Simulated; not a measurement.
# Calculated records

```xyz
5
Lattice="3.562 0.000 0.000 -1.781 3.085 0.000 0.000 0.000 18.710" Properties=species:S:1:pos:R:3 subject="Optical response of a layer of H2PdO2 (model structure)" method="DFT, PBE, plane-wave PAW, default files, scalar-relativistic, independent-particle optical response without local fields (and 2 further levels or steps)" program="unnamed code" settings_of_one_run="response mesh 18×18×1, line width 0.1 eV, carrier damping 0.05 eV, cutoff 420 eV, Fermi-Dirac occupations, smearing width 0.05 eV, geometry relaxed" cost="3 runs, 29 s in all on 4 threads of Intel Xeon Platinum 8488C (Sapphire Rapids), shared host (the runs of this entry)" notes="Values taken over the cell’s volume include its vacuum. The program’s warnings: optics band completion and optics on partly filled bands. The Fermi-Dirac width of 0.05 eV acts as an electron temperature of 580 K in the carriers’ term. The carriers’ damping of 0.05 eV is typed, not computed; it shapes the response at the lowest energies. The run has no spin polarisation; magnetic order or correlation, untested here, could change the spectrum." gap_on_the_path="0 eV" strongest_absorbance_peak="4.46 eV" peak_absorbance="7.78 %"
Pd    0.000    2.057    9.355
O     0.000    0.000   10.236
O     1.781    1.028    8.474
H     0.000    0.000   11.212
H     1.781    1.028    7.498
```

[Logs are printed without paths, hosts, clocks, repeated set-up lines and the standing remarks that a program may print on its own settings, such as how far it seeks lower states.]

[Hosts, paths, dates, database ids (printed as entryN), source tags and the programs' standing remarks are cut or masked in the printed files.]
